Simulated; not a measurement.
Rows from a G0W0 calculation on GaS (layers cut from the bulk crystal) (G0W0 on PBEsol, plane waves, PAW; PAW set soft_1; 6×6×1 mesh, 228 empty bands, screening to 28 eV, PAW set soft_1 files), in eV. Spin-orbit coupling is left out.

```csv
row,Σx,Σc,Vxc,Z
A,-9.28,-3.16,-13.61,0.80
B,-10.43,-3.22,-14.88,0.79
C,-17.14,1.86,-15.28,0.78
D,-8.18,-3.12,-12.00,0.80
E,-10.41,-3.25,-14.83,0.80
F,-16.92,2.27,-14.52,0.77
```

Q: Which rows are filled states and which are empty ones, and how can one tell?

Filled: C and F. Empty: A, B, D and E. The sign of Σc tells: for a filled state bare exchange, which holds its interaction with itself, lies below Vxc (Σx − Vxc is -1.9 eV or lower here) and screening gives part back as a positive Σc. For an empty state Σx lies above Vxc (+3.8 eV or more) and the Coulomb hole leaves Σc negative.

The run (G0W0, PBEsol, GaS, 12 atoms, k-mesh 6×6×1, cutoff 420 eV, 228 empty bands, screening cutoff 28 eV, contour deformation) took 4.6 min on 4 threads of Arm Neoverse V2, shared host.

[Paths, hosts, dates, memory and timing lines, banners, echoed tables and standing remarks are left out of the program output.]

[Logs are printed without paths, hosts, clocks, repeated set-up lines and the standing remarks that a program may print on its own settings, such as how far it seeks lower states.]

[Runs of the session that timed out or met a known fault of the program may be left out.]

[Cells called generated may have been cut or substituted from an entry of the Crystallography Open Database or the Materials Project.]

[Hosts, paths, dates, database ids (printed as entryN), source tags and the programs' standing remarks are cut or masked in the printed files.]
